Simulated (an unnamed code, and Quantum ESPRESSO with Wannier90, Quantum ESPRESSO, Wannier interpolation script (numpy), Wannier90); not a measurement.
**MgRh: Hall conductivities by two programs**

Aim: run one cell of MgRh through two programs and see how far the Hall conductivities agree.

Main program and level: unnamed code, and Quantum ESPRESSO with Wannier90; PBE, plane waves, spinors with spin–orbit coupling; Wannier interpolation.

This is a report of a sequence of runs, with most program output left out.

## Step 1: Starting point

The structure is cubic, space group Pm-3m (No. 221). The conventional cell has a = 3.099 Å, b = 3.099 Å, c = 3.099 Å, α = 90.00°, β = 90.00°, γ = 90.00°. Mg has 8 Rh at 2.68 Å nearest. Rh has 8 Mg at 2.68 Å nearest. Farther neighbours are not listed.

Structure file:

```cif
data_structure
_symmetry_space_group_name_H-M 'Pm-3m'
_symmetry_Int_Tables_number 221
_cell_length_a 3.0992
_cell_length_b 3.0992
_cell_length_c 3.0992
_cell_angle_alpha 90.000
_cell_angle_beta 90.000
_cell_angle_gamma 90.000
_cell_volume 29.77
loop_
_atom_site_label
_atom_site_type_symbol
_atom_site_symmetry_multiplicity
_atom_site_Wyckoff_symbol
_atom_site_fract_x
_atom_site_fract_y
_atom_site_fract_z
_atom_site_occupancy
Mg1 Mg 1 a 0.00000 0.00000 0.00000 1
Rh1 Rh 1 b 0.50000 0.50000 0.50000 1
```

The cell is taken from the Crystallography Open Database. 

## Step 2: The state with spin–orbit coupling, the unnamed code

A spin Hall current needs spin–orbit coupling here, so the states are spinors from the start. The run fixes the density and the energy scale for the windows of the Wannier step. A path through the zone is solved too, as a test for the model.

input.yaml reads:

```yaml
crystal:
  lattice:
    - [3.0992, 0.0, 0.0]
    - [0.0, 3.0992, 0.0]
    - [0.0, 0.0, 3.0992]
  atoms:
    - { symbol: Mg, position: [0.0, 0.0, 0.0] }
    - { symbol: Rh, position: [0.5, 0.5, 0.5] }
kpoints:
  mp_grid: { grid: [7, 7, 7] }
  band_path:
    path:
      - [0.0, 0.0, 0.0]
      - [0.0, 0.5, 0.0]
      - [0.5, 0.5, 0.0]
      - [0.0, 0.0, 0.0]
      - [0.5, 0.5, 0.5]
      - [0.0, 0.5, 0.0]
    npoints: 15
scf:
  occupations: { method: fermi_dirac, width: 0.05 }
  n_extra_bands: 17
  max_iter: 120
hamiltonian:
  xc: pbe
magnetization:
  noncollinear: true
  spin_orbit: true
output:
  write_bands: true
  eigenvalues: true
checkpoint:
  write: ck
```

On the command line:

```sh
> dft run input.yaml --threads 2 --pin off --max-ram 6144MiB --backend cpu --events-out ev --progress --plain --runs-dir out
```

Run time: 14 s. Hardware: 2 threads of Arm Neoverse N1, shared host; peak memory 0.4 GiB; 28 s of CPU time.

This step gave:

```yaml
fermi_energy: 14.06 eV
```

The run, held to time reversal, converged; its Fermi energy lies at 14.06 eV on this program's zero.

## Step 3: Wannier functions

The dense sums are done on a tight-binding model made from this coarse mesh. The frozen window covers the Fermi energy, where the model has to be best; the outer window reaches high to give the trial orbitals states to project on.

Trial orbitals: Mg 3s, Mg 3p, Rh 5s, Rh 5p and Rh 4d (26 spinor functions). The windows are counted from the Fermi energy of the run before: outer to 41.1 eV above it, frozen to 3.0 eV.

input.yaml, the sections that differ from step 2:

```yaml
kpoints:
  mp_grid: { grid: [7, 7, 7] }
checkpoint:
  read: ck
output:
  wannier:
    kmesh: [5, 5, 5]
    projections:
      - { species: Mg, l: s, shell: 3 }
      - { species: Mg, l: p, shell: 3 }
      - { species: Rh, l: s, shell: 5 }
      - { species: Rh, l: p, shell: 5 }
      - { species: Rh, l: d, shell: 4 }
    seedname: w
    disentanglement: { window: [6.79, 55.17], frozen_window: [6.79, 17.06] }
# crystal, scf, hamiltonian, magnetization: as in step 2
```

Elapsed: 31 s, on 2 threads; peak memory 0.71 GiB; 56 s of CPU time.

The run warns that some states missed the solver's threshold; the test on the path below shows whether that reached the model.

The run wrote the overlaps, projections and energies for the next step.

## Step 4: Interpolation on dense meshes

Now the model is summed over the zone. Several meshes show the convergence; the finer ones use the symmetry of the state to skip equivalent points.

A script picks the subspace from the projections, lowers the spread by a short descent, and takes spin and orbital operators from the orthonormalised projections. Pairs of states closer than 0.02 eV are damped in the spin and orbital sums (the key broadening serves the optics alone). Meshes are rounded to multiples of the Wannier mesh, and the results are averaged over the point group, which imposes its zeros and equalities. The tops of the windows are set anew from the energies on the Wannier mesh. The key l_leaves_out drops the listed p shells from the orbital operator. 

berry.in reads:

```
seed = w
model = projections
fermi_energy = 14.05840
temperature = 100
threads = 2
electrons = 11
meshes = 30 30 30  70 70 70  100 100 100
reduce_mesh = true
outer_window = 6.79 54.61
frozen_window = 6.79 17.06
subspace_iterations = 15
spread_steps = 150
start = atomic
l_leaves_out = 2 4  # p shells of the metals
broadening = 0.1
bands_file = bands.tsv
path = 0 0 0  0 0.5 0  0.5 0.5 0  0 0 0  0.5 0.5 0.5  0 0.5 0
check_window = 1.5
```

On the command line:

```sh
> python berry.py berry.in
```

Elapsed: 1.8 min, on 2 threads; peak memory 0.4 GiB.

Counting electrons on the dense mesh moves the Fermi energy by -163 meV from the typed one; the mesh and smearing of the self-consistent run and the miss of the model all enter. All sums of the script use the moved value.

The model follows the run's bands within 1.5 eV of the Fermi energy to 16 meV r.m.s. and 88 meV at worst, inside the 50 and 400 meV that were set as limits.

On the meshes from coarse to fine the spin Hall component z:xy at 100 K reads 126, 128 and 128 (hbar/e) S/cm. The last step changes it by under 1 %, so at the Fermi energy the sum has settled for this model.

T = 100 K, mesh [100, 100, 100]. The spin Hall conductivity, z:xy = x:yz = y:zx by shift of the Fermi energy, zero at the neutral filling:

shift of the Fermi energy (eV), spin Hall conductivity, z:xy = x:yz = y:zx ((hbar/e) S/cm) and a bar from the least value:
```
    -1.50       -368 
    -1.35       -317 #
    -1.20        139 ##########
    -1.05        801 ########################
    -0.95       1097 ##############################
    -0.80        690 ######################
    -0.65        296 ##############
    -0.50        352 ###############
    -0.35        296 ##############
    -0.20        188 ###########
    -0.05        137 ##########
     0.00        128 ##########
     0.05        122 ##########
     0.20        105 ##########
     0.35         95 #########
     0.50         92 #########
     0.65        116 ##########
     0.80         78 #########
     0.95         -5 #######
     1.05         -9 #######
     1.20         -8 #######
     1.35        -11 #######
     1.50        -10 #######
```

## Step 5: Self-consistent run, Quantum ESPRESSO

The second program starts from the same cell.

scf.in reads:

```
&control
  calculation = 'scf', prefix = 'w', outdir = './tmp', pseudo_dir = './pseudo'
/
&system
  ibrav = 0, nat = 2, ntyp = 2
  ecutwfc = 75
  occupations = 'smearing', smearing = 'fd', degauss = 0.003675
  nbnd = 45
  noncolin = .true., lspinorb = .true.
/
&electrons
  conv_thr = 1e-09, mixing_beta = 0.4, mixing_mode = 'plain', electron_maxstep = 100
/
CELL_PARAMETERS angstrom
 3.09920000 0.00000000 0.00000000
 0.00000000 3.09920000 0.00000000
 0.00000000 0.00000000 3.09920000
ATOMIC_SPECIES
 Mg 1.0 Mg.upf
 Rh 1.0 Rh.upf
ATOMIC_POSITIONS crystal
 Mg 0.00000000 0.00000000 0.00000000
 Rh 0.50000000 0.50000000 0.50000000
K_POINTS automatic
 7 7 7 0 0 0
```

On the command line:

```sh
> OMP_NUM_THREADS=1 mpirun -n 2 pw.x -nk 2 -in scf.in > scf.out
```

Read from the output:

```
Fermi energy : 14.15 eV
```

The run, held to time reversal, converged; its Fermi energy lies at 14.15 eV on this program's zero.

## Step 6: Non-self-consistent run

This interface needs every point of a uniform mesh, without symmetry, and many empty states for the outer window.

nscf.in reads:

```
&control
  calculation = 'nscf', prefix = 'w', outdir = './tmp', pseudo_dir = './pseudo', verbosity = 'low'
/
&system
  ibrav = 0, nat = 2, ntyp = 2
  ecutwfc = 75
  occupations = 'smearing', smearing = 'fd', degauss = 0.003675
  nbnd = 70
  noncolin = .true., lspinorb = .true.
  nosym = .true., noinv = .true.
/
&electrons
  conv_thr = 1e-09, mixing_beta = 0.4, mixing_mode = 'plain', electron_maxstep = 100, diago_full_acc = .true.
/
CELL_PARAMETERS angstrom
 3.09920000 0.00000000 0.00000000
 0.00000000 3.09920000 0.00000000
 0.00000000 0.00000000 3.09920000
ATOMIC_SPECIES
 Mg 1.0 Mg.upf
 Rh 1.0 Rh.upf
ATOMIC_POSITIONS crystal
 Mg 0.00000000 0.00000000 0.00000000
 Rh 0.50000000 0.50000000 0.50000000
K_POINTS crystal
125
 0.0000000000 0.0000000000 0.0000000000 0.00800000
 0.0000000000 0.0000000000 0.2000000000 0.00800000
 0.0000000000 0.0000000000 0.4000000000 0.00800000
 ... (the rest of the uniform mesh)
```

On the command line:

```sh
> OMP_NUM_THREADS=1 mpirun -n 2 pw.x -nk 2 -in nscf.in > nscf.out
```

## Step 7: The interface to Wannier90

Overlaps between neighbouring points give spreads and the position operator; the spin matrices serve the spin current.

pw2wan.in reads:

```
&inputpp
  outdir = './tmp', prefix = 'w', seedname = 'w'
  write_mmn = .true., write_amn = .true., write_spn = .true., spn_formatted = .true.
/
```

On the command line:

```sh
> OMP_NUM_THREADS=1 mpirun -n 2 pw2wannier90.x -in pw2wan.in > pw2wannier90.out
```

## Step 8: Wannier90

Wannier90 first disentangles the subspace, then fixes the gauge.

w.win reads:

```
num_wann = 26
num_bands = 54
exclude_bands = 1-16
dis_win_max = 49.46
dis_froz_max = 17.15
dis_num_iter = 200
dis_conv_tol = 1e-7
dis_mix_ratio = 0.8
num_iter = 200
conv_tol = 1e-6
conv_window = 4
num_print_cycles = 50
guiding_centres = true
spinors = true
spn_formatted = true
write_u_matrices = true
begin projections
f=0.000000,0.000000,0.000000:s;p
f=0.500000,0.500000,0.500000:s;p;d
end projections
begin unit_cell_cart
ang
 3.09920000 0.00000000 0.00000000
 0.00000000 3.09920000 0.00000000
 0.00000000 0.00000000 3.09920000
end unit_cell_cart
begin atoms_frac
Mg 0.00000000 0.00000000 0.00000000
Rh 0.50000000 0.50000000 0.50000000
end atoms_frac
mp_grid = 5 5 5
begin kpoints
 0.0000000000 0.0000000000 0.0000000000
 0.0000000000 0.0000000000 0.2000000000
 0.0000000000 0.0000000000 0.4000000000
 ... (the rest of the uniform mesh)
end kpoints
```

On the command line:

```sh
> OMP_NUM_THREADS=1 mpirun -n 2 wannier90.x w > wannier90.out
```

This step gave:

| Quantity | Value |
| --- | --- |
| gauge-invariant spread | 24.21 Å² |
| diagonal spread | 0.01265 Å² |
| off-diagonal spread | 6.703 Å² |
| total spread | 30.92 Å² |

Interpolated by postw90 (geninterp) along a path through the zone, the model misses the run's bands near the Fermi energy by 21 meV r.m.s. (106 meV at most).

## Step 9: Interpolation on dense meshes

The same sums are made on Wannier90's model.

A script takes Wannier90's subspace and gauge as they are, with no iterations of its own, and reads the exact spin matrices. Pairs of states closer than 0.02 eV are damped in the spin and orbital sums (the key broadening serves the optics alone). Meshes are rounded to multiples of the Wannier mesh, and the results are averaged over the point group, which imposes its zeros and equalities. 

berry.in reads:

```
seed = w
model = wannier90
reduce_mesh = true
fermi_energy = 14.15057
temperature = 100
threads = 2
electrons = 11
meshes = 30 30 30  70 70 70  100 100 100
outer_window = 6.83 49.46
frozen_window = 6.83 17.15
broadening = 0.1
```

On the command line:

```sh
> python berry.py berry.in
```

Wall time 1.7 min (2 threads); peak memory 0.4 GiB; 3.3 min of CPU time.

Counting electrons on the dense mesh moves the Fermi energy by -174 meV from the typed one; the mesh and smearing of the self-consistent run and the miss of the model all enter. All sums of the script use the moved value.

The model follows the run's bands within 1.5 eV of the Fermi energy to 21 meV r.m.s. and 106 meV at worst, inside the 50 and 400 meV that were set as limits.

On the meshes from coarse to fine the spin Hall component z:xy at 100 K reads 121, 119 and 120 (hbar/e) S/cm. The last step changes it by under 1 %, so at the Fermi energy the sum has settled for this model.

## Step 10: Side by side

Potentials: PAW in the unnamed code, norm-conserving in Quantum ESPRESSO. Cutoffs 420 and 1020.4 eV, self-consistent meshes 7×7×7 and 7×7×7, smearing 0.05 and 0.05 eV.

```
                                              quantity  unnamed  Quantum ESPRESSO
                spin Hall conductivity ((hbar/e) S/cm)      128               120
miss along the path near the Fermi energy, r.m.s. (eV)  0.01601            0.0211
```

The runs together, line z:xy. The spin Hall conductivity, z:xy by shift of the Fermi energy, zero at the neutral filling; values in (hbar/e) S/cm:

```
shift of the Fermi energy (eV)  unnamed  Quantum ESPRESSO
                         -1.50    -368              -384
                         -1.40    -318              -318
                         -1.30    -274              -298
                         -1.20     139              57.6
                         -1.10     632               540
                         -1.00     960               887
                         -0.90    1050              1094
                         -0.80     690               813
                         -0.65     296               319
                         -0.55     310               320
                         -0.45     392               393
                         -0.35     296               279
                         -0.25     215               210
                         -0.15     167               162
                         -0.05     137               129
                          0.00     128               120
                          0.05     122               112
                          0.15     110                99
                          0.25     101              86.6
                          0.35    95.3              77.9
                          0.45    92.8                69
                          0.55    95.1              54.1
                          0.65     116              38.3
                          0.80    78.3              30.6
                          0.90    12.5                20
                          1.00    -8.8              12.9
                          1.10    -9.7               6.9
                          1.20    -8.5              -1.7
                          1.30    -8.8              -8.9
                          1.40    -9.5             -13.9
                          1.50   -10.2             -15.5
```

## Step 11: By hand

The volume an atom is 14.88 Å³, and its cube root, d = 2.46 Å, serves as a length scale. One conductance quantum over that length gives (e²/h)/d = 3.874×10⁻⁵ S / 2.46×10⁻⁸ cm = 1575 S/cm. The computed 120 (ħ/e) × S/cm is 0.08 of that. For a sample with a resistivity of 50 μΩ cm (σ = 2×10⁴ S/cm, a value assumed for the example) the spin Hall angle, θ = (2e/ħ) σ_s/σ, would be 2 × 120/20000 = 1.2 %; authors who leave out the factor 2 quote half of that.

## Step 12: What came out

| Property | Result |
| --- | --- |
| spin Hall conductivity, the unnamed code | 128 (hbar/e) S/cm |
| spin Hall conductivity, Quantum ESPRESSO | 120 (hbar/e) S/cm |

The spin Hall conductivities, 128 and 120, differ by 6.2 % of the larger. Over the scan the two curves (z:xy) lie furthest apart at a shift of -0.80 eV (690 against 813), which is 11 % of the larger curve's peak. Both models are summed by one script on like meshes, so this tests the states and the Wannier functions, not the sum. The spin operators differ too: projected for the unnamed code, exact for Quantum ESPRESSO. postw90, at 0 K, on coarse meshes and at the typed Fermi energy (+174 meV from the one used above), gives a spin Hall component z:xy of 86.3 on 20×20×20; sums at 0 K on such meshes scatter, so these are rough checks. Only the intrinsic part is computed; wherever there are carriers, scattering adds side-jump and skew parts of either sign.

[Logs and program files are shortened in this print: banners, set-up blocks, solver, clock and traceback lines can be left out without a mark of their own.]

[Logs are printed without paths, hosts, clocks, repeated set-up lines and the standing remarks that a program may print on its own settings, such as how far it seeks lower states.]

[Hosts, paths, dates, database ids (printed as entryN), source tags and the programs' standing remarks are cut or masked in the printed files.]

[Where a cell is said to come from a database of computed structures, the database is the Materials Project.]

[Lattice constants of own cells that a recipe calls measured were typed without a cited source.]

[This study's Quantum ESPRESSO runs used version 7.5.]
